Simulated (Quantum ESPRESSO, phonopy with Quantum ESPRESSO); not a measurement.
# Be2C (Fm-3m): phonons against volume, part 7 of 10

Wanted: mode Grüneisen parameters of Be2C and a free-energy fit over volumes.

Measurements to reproduce:
- heat capacity C_P per formula unit 43.3 J/mol/K near room temperature (given in “High-Throughput Prediction of Finite-Temperature Properties using the Quasi-Harmonic Approximation”, 2016, arXiv:1603.06924)

Quantum ESPRESSO 7.5; DFT LDA, scalar-relativistic, plane waves, GBRV ultrasoft pseudopotentials.

So far, highest frequency (cm⁻¹): step 8 (lattice dynamics at this volume, V/V0 1) 986.

The database entry behind the starting cell differs from later determinations by our own check (0.1 to 0.3 % short, probably kX units), so it need not match the best structure at ambient conditions.

## (12) Phonons, V/V0 1.015

This step: DFT LDA, scalar-relativistic, plane waves, GBRV ultrasoft pseudopotentials (phonopy with Quantum ESPRESSO 4.10.0 / 7.5).

Elapsed: 15 min, on 8 threads of Arm Neoverse V2, shared host; 1.7 h of CPU time.

Phonopy, LO-TO term from ph.x's tensors. Phonon branches along the path, in cm⁻¹:

```
    point  branch 1  branch 2  branch 3  branch 4  branch 5  branch 6  branch 7  branch 8  branch 9
        Γ         0         0         0       658       658       710       710       710       951
  halfway       294       294       535       594       637       637       736       736       965
        X       416       416       428       653       653       714       714       816       961
  halfway       413       427       454       640       674       715       716       805       942
        U       420       456       503       604       704       720       730       773       897
jump to K       420       456       503       604       704       720       730       773       897
  halfway       319       370       515       610       631       698       715       733       912
        Γ         0         0         0       658       658       710       710       710       951
  halfway       293       293       441       651       651       690       690       718       927
        L       440       440       622       622       622       671       671       814       815
  halfway       445       462       543       618       650       673       757       799       833
        W       386       468       581       581       648       741       741       827       848
  halfway       395       454       470       651       663       694       750       794       925
        X       416       416       428       653       653       714       714       816       961
```

The phonon branches as a text plot (rows in cm⁻¹):

```
    952 |****************          *********                  ***
    911 |                **     ***         ***              *
    871 |                  *****               **          **
    830 |            **                          ***********   **
    790 |          **  **** **                       ***    ***
    749 |  *******        **  ***              **    ******* **
    709 |**       *****************************     *   *  ******
    668 |****      ******   **   ***********************    *****
    628 |  ********    ***    *******        ****************
    587 |     **          * ****               *  ***   ****
    547 |     ****         *                 **      ****  *
    506 |                *****  *                           *
    466 |         *    ****                         ***********
    425 |    *     ************* **         *   ****  ***      **
    385 |         *           ***              *         ******
    344 |       **                         * **
    304 |  ** **                *****       *
    263 |                        **
    223 |    *                           ***
    182 |                          **
    142 | ***                        *   **
    101 | *                          *  *
     61 |                               *
     20 |*                            **
         Γ           X  U|K            Γ         L        W     X
```

No mode is imaginary beyond numerical noise along the path. The highest zone-centre mode (no LO–TO term) moved by -1.7 % for a volume change of +1.5 %.

The time given is that of the 2 pw.x runs on displaced cells behind this step.

## (13) Ground state at this cell, V/V0 0.985

A tight ground state at this cell gives the energy of this member; its pressure is the stress at this cutoff, which can carry an offset from the finite basis.

This step: DFT LDA, scalar-relativistic, plane waves, GBRV ultrasoft pseudopotentials (Quantum ESPRESSO 7.5).

System of this step: Be2C. Symmetry: Fm-3m, No. 225, cubic system. Conventional cell: a = 4.248 Å, b = 4.248 Å, c = 4.248 Å, α = 90.00°, β = 90.00°, γ = 90.00°. Nearest to Be lie 4 C at 1.84 Å. Nearest to C lie 8 Be at 1.84 Å. Farther neighbours are not listed.

Input file scf.in:

```
&CONTROL
  calculation = 'scf'
  prefix      = 'x'
  outdir      = './tmp'
  pseudo_dir  = './pseudo'
  tprnfor     = .true.
  tstress     = .true.
/
&SYSTEM
  ibrav       = 0
  nat         = 3
  ntyp        = 2
  ecutwfc     = 45.0
  ecutrho     = 270.0
  occupations = 'fixed'
  nbnd        = 8
/
&ELECTRONS
  conv_thr         = 1.0d-12
  mixing_beta      = 0.7
  electron_maxstep = 100
/
ATOMIC_SPECIES
 Be      9.0122  Be.upf
 C      12.0110  C.upf
CELL_PARAMETERS angstrom
     0.000000000    2.124013580    2.124013580
     2.124013580    0.000000000    2.124013580
     2.124013580    2.124013580    0.000000000
ATOMIC_POSITIONS crystal
 Be     0.250000000   0.250000000   0.250000000
 Be     0.750000000   0.750000000   0.750000000
 C      0.000000000   0.000000000   0.000000000
K_POINTS automatic
 12 12 12 0 0 0
```

On the command line:

```console
$ OMP_NUM_THREADS=1 mpirun -n 8 pw.x -nk 8 -in scf.in > scf.out
```

The program printed:

```text
[banner, memory and clock lines left out]
Program PWSCF v.7.5

     Message from routine setup:
     using ibrav=0 with symmetry is DISCOURAGED, use correct ibrav instead

     G-vector sticks info

     bravais-lattice index     =            0
     lattice parameter (alat)  =       5.6764  a.u.
     unit-cell volume          =     129.3298 (a.u.)^3
     number of atoms/cell      =            3
     number of atomic types    =            2
     number of electrons       =        12.00
[...]
atom    3 type  2   force =    -0.00000000   -0.00000000    0.00000000

     Total force =     0.000000     Total SCF correction =     0.000000

     Computing stress (Cartesian axis) and pressure

          total   stress  (Ry/bohr**3)                   (kbar)     P=       33.00
   0.00022431   0.00000000   0.00000000           33.00        0.00        0.00
   0.00000000   0.00022431   0.00000000            0.00       33.00        0.00
   0.00000000   0.00000000   0.00022431            0.00        0.00       33.00

     XML data file, charge density, pseudopotentials, collected wavefunctions
[key lines of the parts left out:]
!    total energy              =     -67.58289256 Ry
convergence has been achieved in  15 iterations
```

It took 1.9 s on 8 MPI ranks; 14 s of CPU time.

The run ends at a pressure of 3.30 GPa.

## (14) Zone-centre response

In a polar crystal the Born charges and ε∞ give the long-range dipole term that a finite supercell misses. They are those of this k-mesh and were not tested on a denser one; where the gap is small they converge slowly, and the LO modes with them.

Input file ph.in:

```
phonons
&INPUTPH
  prefix = 'x'
  outdir = './tmp'
  fildyn = 'x.dyn'
  tr2_ph = 1.0d-18
  epsil  = .true.
/
0.000000000 0.000000000 0.000000000
```

scf.in is that of step 13.

On the command line:

```console
$ OMP_NUM_THREADS=1 mpirun -n 8 ph.x -nk 8 -in ph.in > ph.out
```

The program printed:

```text
[banner, memory and clock lines left out]
Program PHONON v.7.5

     ./tmp/x.save/

     IMPORTANT: XC functional enforced from input :
     Exchange-correlation= PZ
                           (   1   1   0   0   0   0   0)
     Any further DFT definition will be discarded
     Please, verify this is what you really want

     G-vector sticks info

     Reading collected, re-writing distributed wavefunctions in ./tmp/

     Number and degeneracy of irreps per q-point
       N         xq(1)         xq(2)         xq(3)   N irreps
[...]
freq (    1) =      -0.935041 [THz] =     -31.189606 [cm-1]
     freq (    2) =      -0.935041 [THz] =     -31.189606 [cm-1]
     freq (    3) =      -0.935041 [THz] =     -31.189606 [cm-1]
[...]
freq (    8) =      22.029632 [THz] =     734.829425 [cm-1]
     freq (    9) =      22.029632 [THz] =     734.829425 [cm-1]
 **************************************************************************

     Mode symmetry, O_h (m-3m)  point group:

     freq (   1-   3) =        -31.2  [cm-1]   --> T_1u G_15  G_4- I
     freq (   4-   6) =        692.9  [cm-1]   --> T_1u G_15  G_4- I
     freq (   7-   9) =        734.8  [cm-1]   --> T_2g G_25' G_5+ R
```

It took 23 s on 8 MPI ranks.

The Born charges sum to zero within 0.030 e; the rest is removed before use. Acoustic frequencies in this log differ from zero by the error of the sum rule, which ph.x does not impose.

## (15) A displaced supercell

One atom (for the harmonic constants) or a pair of atoms (for the cubic ones) is moved by a few hundredths of an ångström; the forces on all atoms give a column of force constants. The threshold is tight because the forces are small.

System of this step: Be2C. The cell holds 81 atoms: 54 Be and 27 C. Cell: a = 9.011 Å, b = 9.011 Å, c = 9.011 Å, α = 60.0°, β = 60.0°, γ = 60.0°. It derives from Be2C, repeated 3×3×3.

Input file disp-00001.in:

```
&CONTROL
  calculation = 'scf'
  prefix      = 'x'
  outdir      = './tmp'
  pseudo_dir  = './pseudo'
  tprnfor     = .true.
  disk_io     = 'none'
/
&SYSTEM
  ibrav       = 0
  nat         = 81
  ntyp        = 2
  ecutwfc     = 45.0
  ecutrho     = 270.0
  occupations = 'fixed'
  nbnd        = 164
/
&ELECTRONS
  conv_thr         = 1.0d-11
  mixing_beta      = 0.7
  electron_maxstep = 100
/
ATOMIC_SPECIES
 Be      9.0122  Be.upf
 C      12.0110  C.upf
CELL_PARAMETERS angstrom
     0.000000000    6.372040739    6.372040739
     6.372040739    0.000000000    6.372040739
     6.372040739    6.372040739    0.000000000
ATOMIC_POSITIONS crystal
 Be     0.085552738   0.083333333   0.083333333
 Be     0.416666667   0.083333333   0.083333333
 Be     0.750000000   0.083333333   0.083333333
 Be     0.083333333   0.416666667   0.083333333
 Be     0.416666667   0.416666667   0.083333333
 Be     0.750000000   0.416666667   0.083333333
 Be     0.083333333   0.750000000   0.083333333
 Be     0.416666667   0.750000000   0.083333333
 Be     0.750000000   0.750000000   0.083333333
 Be     0.083333333   0.083333333   0.416666667
 Be     0.416666667   0.083333333   0.416666667
 Be     0.750000000   0.083333333   0.416666667
 Be     0.083333333   0.416666667   0.416666667
 Be     0.416666667   0.416666667   0.416666667
 Be     0.750000000   0.416666667   0.416666667
 Be     0.083333333   0.750000000   0.416666667
 Be     0.416666667   0.750000000   0.416666667
 Be     0.750000000   0.750000000   0.416666667
 Be     0.083333333   0.083333333   0.750000000
 Be     0.416666667   0.083333333   0.750000000
 Be     0.750000000   0.083333333   0.750000000
 Be     0.083333333   0.416666667   0.750000000
 Be     0.416666667   0.416666667   0.750000000
 Be     0.750000000   0.416666667   0.750000000
 Be     0.083333333   0.750000000   0.750000000
 Be     0.416666667   0.750000000   0.750000000
 Be     0.750000000   0.750000000   0.750000000
 Be     0.250000000   0.250000000   0.250000000
 Be     0.583333333   0.250000000   0.250000000
 Be     0.916666667   0.250000000   0.250000000
 Be     0.250000000   0.583333333   0.250000000
 Be     0.583333333   0.583333333   0.250000000
 Be     0.916666667   0.583333333   0.250000000
 Be     0.250000000   0.916666667   0.250000000
 Be     0.583333333   0.916666667   0.250000000
 Be     0.916666667   0.916666667   0.250000000
 Be     0.250000000   0.250000000   0.583333333
 Be     0.583333333   0.250000000   0.583333333
 Be     0.916666667   0.250000000   0.583333333
 Be     0.250000000   0.583333333   0.583333333
 Be     0.583333333   0.583333333   0.583333333
 Be     0.916666667   0.583333333   0.583333333
 Be     0.250000000   0.916666667   0.583333333
 Be     0.583333333   0.916666667   0.583333333
 Be     0.916666667   0.916666667   0.583333333
 Be     0.250000000   0.250000000   0.916666667
 Be     0.583333333   0.250000000   0.916666667
 Be     0.916666667   0.250000000   0.916666667
 Be     0.250000000   0.583333333   0.916666667
 Be     0.583333333   0.583333333   0.916666667
 Be     0.916666667   0.583333333   0.916666667
 Be     0.250000000   0.916666667   0.916666667
 Be     0.583333333   0.916666667   0.916666667
 Be     0.916666667   0.916666667   0.916666667
 C      0.000000000   0.000000000   0.000000000
 C      0.333333333   0.000000000   0.000000000
 C      0.666666667   0.000000000   0.000000000
 C      0.000000000   0.333333333   0.000000000
 C      0.333333333   0.333333333   0.000000000
 C      0.666666667   0.333333333   0.000000000
 C      0.000000000   0.666666667   0.000000000
 C      0.333333333   0.666666667   0.000000000
 C      0.666666667   0.666666667   0.000000000
 C      0.000000000   0.000000000   0.333333333
 C      0.333333333   0.000000000   0.333333333
 C      0.666666667   0.000000000   0.333333333
 C      0.000000000   0.333333333   0.333333333
 C      0.333333333   0.333333333   0.333333333
 C      0.666666667   0.333333333   0.333333333
 C      0.000000000   0.666666667   0.333333333
 C      0.333333333   0.666666667   0.333333333
 C      0.666666667   0.666666667   0.333333333
 C      0.000000000   0.000000000   0.666666667
 C      0.333333333   0.000000000   0.666666667
 C      0.666666667   0.000000000   0.666666667
 C      0.000000000   0.333333333   0.666666667
 C      0.333333333   0.333333333   0.666666667
 C      0.666666667   0.333333333   0.666666667
 C      0.000000000   0.666666667   0.666666667
 C      0.333333333   0.666666667   0.666666667
 C      0.666666667   0.666666667   0.666666667
K_POINTS automatic
 3 3 3 0 0 0
```

On the command line:

```console
$ OMP_NUM_THREADS=1 mpirun -n 4 pw.x -nk 4 -in disp-00001.in > disp-00001.out
```

The program printed:

```text
[banner, memory and clock lines left out]
Program PWSCF v.7.5

     Message from routine setup:
     using ibrav=0 with symmetry is DISCOURAGED, use correct ibrav instead

     G-vector sticks info

     bravais-lattice index     =            0
     lattice parameter (alat)  =      17.0291  a.u.
     unit-cell volume          =    3491.9035 (a.u.)^3
     number of atoms/cell      =           81
     number of atomic types    =            2
     number of electrons       =       324.00
[...]
atom    1 type  1   force =     0.00020814   -0.00790320   -0.00790320
     atom    2 type  1   force =     0.00012471    0.00053145    0.00053145
     atom    3 type  1   force =    -0.00012519    0.00052574    0.00052574
[...]
atom   80 type  2   force =    -0.00005749    0.00000078    0.00000078
     atom   81 type  2   force =     0.00005755    0.00000023    0.00000023

     Total force =     0.012610     Total SCF correction =     0.000001
     Message from routine punch:
     Nothing written, as per user request (disk_io='none')
[key lines of the parts left out:]
!    total energy              =   -1824.73766875 Ry
convergence has been achieved in  16 iterations
```

The job ended after 14 min (4 MPI ranks).

## (16) Lattice dynamics at this volume, V/V0 0.985

This step: DFT LDA, scalar-relativistic, plane waves, GBRV ultrasoft pseudopotentials (phonopy with Quantum ESPRESSO 4.10.0 / 7.5).

The job ended after 14 min (8 threads; 1.7 h of CPU time).

Phonopy, LO-TO term from ph.x's tensors. The phonon branches at the labelled points (cm⁻¹):

```
    point  branch 1  branch 2  branch 3  branch 4  branch 5  branch 6  branch 7  branch 8  branch 9
        Γ         0         0         0       694       694       736       736       736       981
  halfway       307       307       551       617       662       662       769       769       994
        X       439       439       450       668       668       751       751       841       984
  halfway       435       449       476       655       690       750       754       830       966
        U       441       479       526       616       738       747       758       799       922
jump to K       441       479       526       616       738       747       758       799       922
  halfway       333       376       535       635       652       734       749       756       940
        Γ         0         0         0       694       694       736       736       736       981
  halfway       299       299       460       678       678       724       724       739       956
        L       447       447       646       646       652       709       709       834       838
  halfway       463       479       562       635       682       705       792       820       858
        W       409       490       604       604       668       767       767       858       872
  halfway       418       476       494       669       676       733       783       820       949
        X       439       439       450       668       668       751       751       841       984
```

The phonon branches as a text plot (rows in cm⁻¹):

```
    978 |***************         ***********                  ***
    937 |               ***     *           ***              *
    895 |                  *****               **          **
    853 |            **                          ***********   **
    812 |          **  **** **                       ***    ***
    770 |  **************************          **    *  **** ****
    729 |**       *      ***************************** **   ****
    687 |*****    *******   **   **************   ***************
    645 |    *****    ****    *****            *********   **
    604 |     **          * ****               *  ***   ***
    562 |     ****         ***               **      ****  **
    520 |         *      *****  *
    479 |          ** *****                 *       ************
    437 |    *     ************* **             *****  **    ****
    396 |         *           ***              *         ****
    354 |       **                         * **
    312 |  ** **                *  **       *
    271 |                        **
    229 |    *                           ***
    187 |                          **
    146 | ***                        *   **
    104 | *                          *  *
     63 |                               *
     21 |*                            **
         Γ           X  U|K            Γ         L        W     X
```

No mode is imaginary beyond numerical noise along the path. The highest zone-centre mode (no LO–TO term) moved by +1.8 % for a volume change of -1.5 %.

The time given is that of the 2 pw.x runs on displaced cells behind this step.

## (17) Ground state at this cell, V/V0 1.03

A tight ground state at this cell gives the energy of this member; its pressure is the stress at this cutoff, which can carry an offset from the finite basis.

This step: DFT LDA, scalar-relativistic, plane waves, GBRV ultrasoft pseudopotentials (Quantum ESPRESSO 7.5).

System of this step: Be2C. The structure is cubic, space group Fm-3m (No. 225). The conventional cell has a = 4.312 Å, b = 4.312 Å, c = 4.312 Å, α = 90.00°, β = 90.00°, γ = 90.00°. Nearest to Be lie 4 C at 1.87 Å. Nearest to C lie 8 Be at 1.87 Å. Farther neighbours are not listed.

Edit scf.in of step 14 so:

```diff
@@ -26,5 +26,5 @@
 CELL_PARAMETERS angstrom
-     0.000000000    2.124013580    2.124013580
-     2.124013580    0.000000000    2.124013580
-     2.124013580    2.124013580    0.000000000
+     0.000000000    2.155878528    2.155878528
+     2.155878528    0.000000000    2.155878528
+     2.155878528    2.155878528    0.000000000
 ATOMIC_POSITIONS crystal
```

On the command line:

```console
$ OMP_NUM_THREADS=1 mpirun -n 8 pw.x -nk 8 -in scf.in > scf.out
```

The program printed:

```text
[banner, memory and clock lines left out]
Program PWSCF v.7.5

     Message from routine setup:
     using ibrav=0 with symmetry is DISCOURAGED, use correct ibrav instead

     G-vector sticks info

     bravais-lattice index     =            0
     lattice parameter (alat)  =       5.7615  a.u.
     unit-cell volume          =     135.2382 (a.u.)^3
     number of atoms/cell      =            3
     number of atomic types    =            2
     number of electrons       =        12.00
[...]
atom    3 type  2   force =     0.00000000    0.00000000    0.00000000

     Total force =     0.000000     Total SCF correction =     0.000000

     Computing stress (Cartesian axis) and pressure

          total   stress  (Ry/bohr**3)                   (kbar)     P=      -61.32
  -0.00041685  -0.00000000  -0.00000000          -61.32       -0.00       -0.00
  -0.00000000  -0.00041685   0.00000000           -0.00      -61.32        0.00
  -0.00000000   0.00000000  -0.00041685           -0.00        0.00      -61.32

     XML data file, charge density, pseudopotentials, collected wavefunctions
[key lines of the parts left out:]
!    total energy              =     -67.58235646 Ry
convergence has been achieved in  16 iterations
```

The job ended after 2 s (8 MPI ranks; 15 s of CPU time).

The run ends at a pressure of -6.13 GPa.

(Continued in part 8 of 10.)

[Logs are printed without paths, hosts, clocks, repeated set-up lines and the standing remarks that a program may print on its own settings, such as how far it seeks lower states.]

[Hosts, paths, dates, database ids (printed as entryN), source tags and the programs' standing remarks are cut or masked in the printed files.]

[A step with changed settings may run another functional than the one named; its input shows which.]

[Of the runs on displaced cells, only some may be shown.]
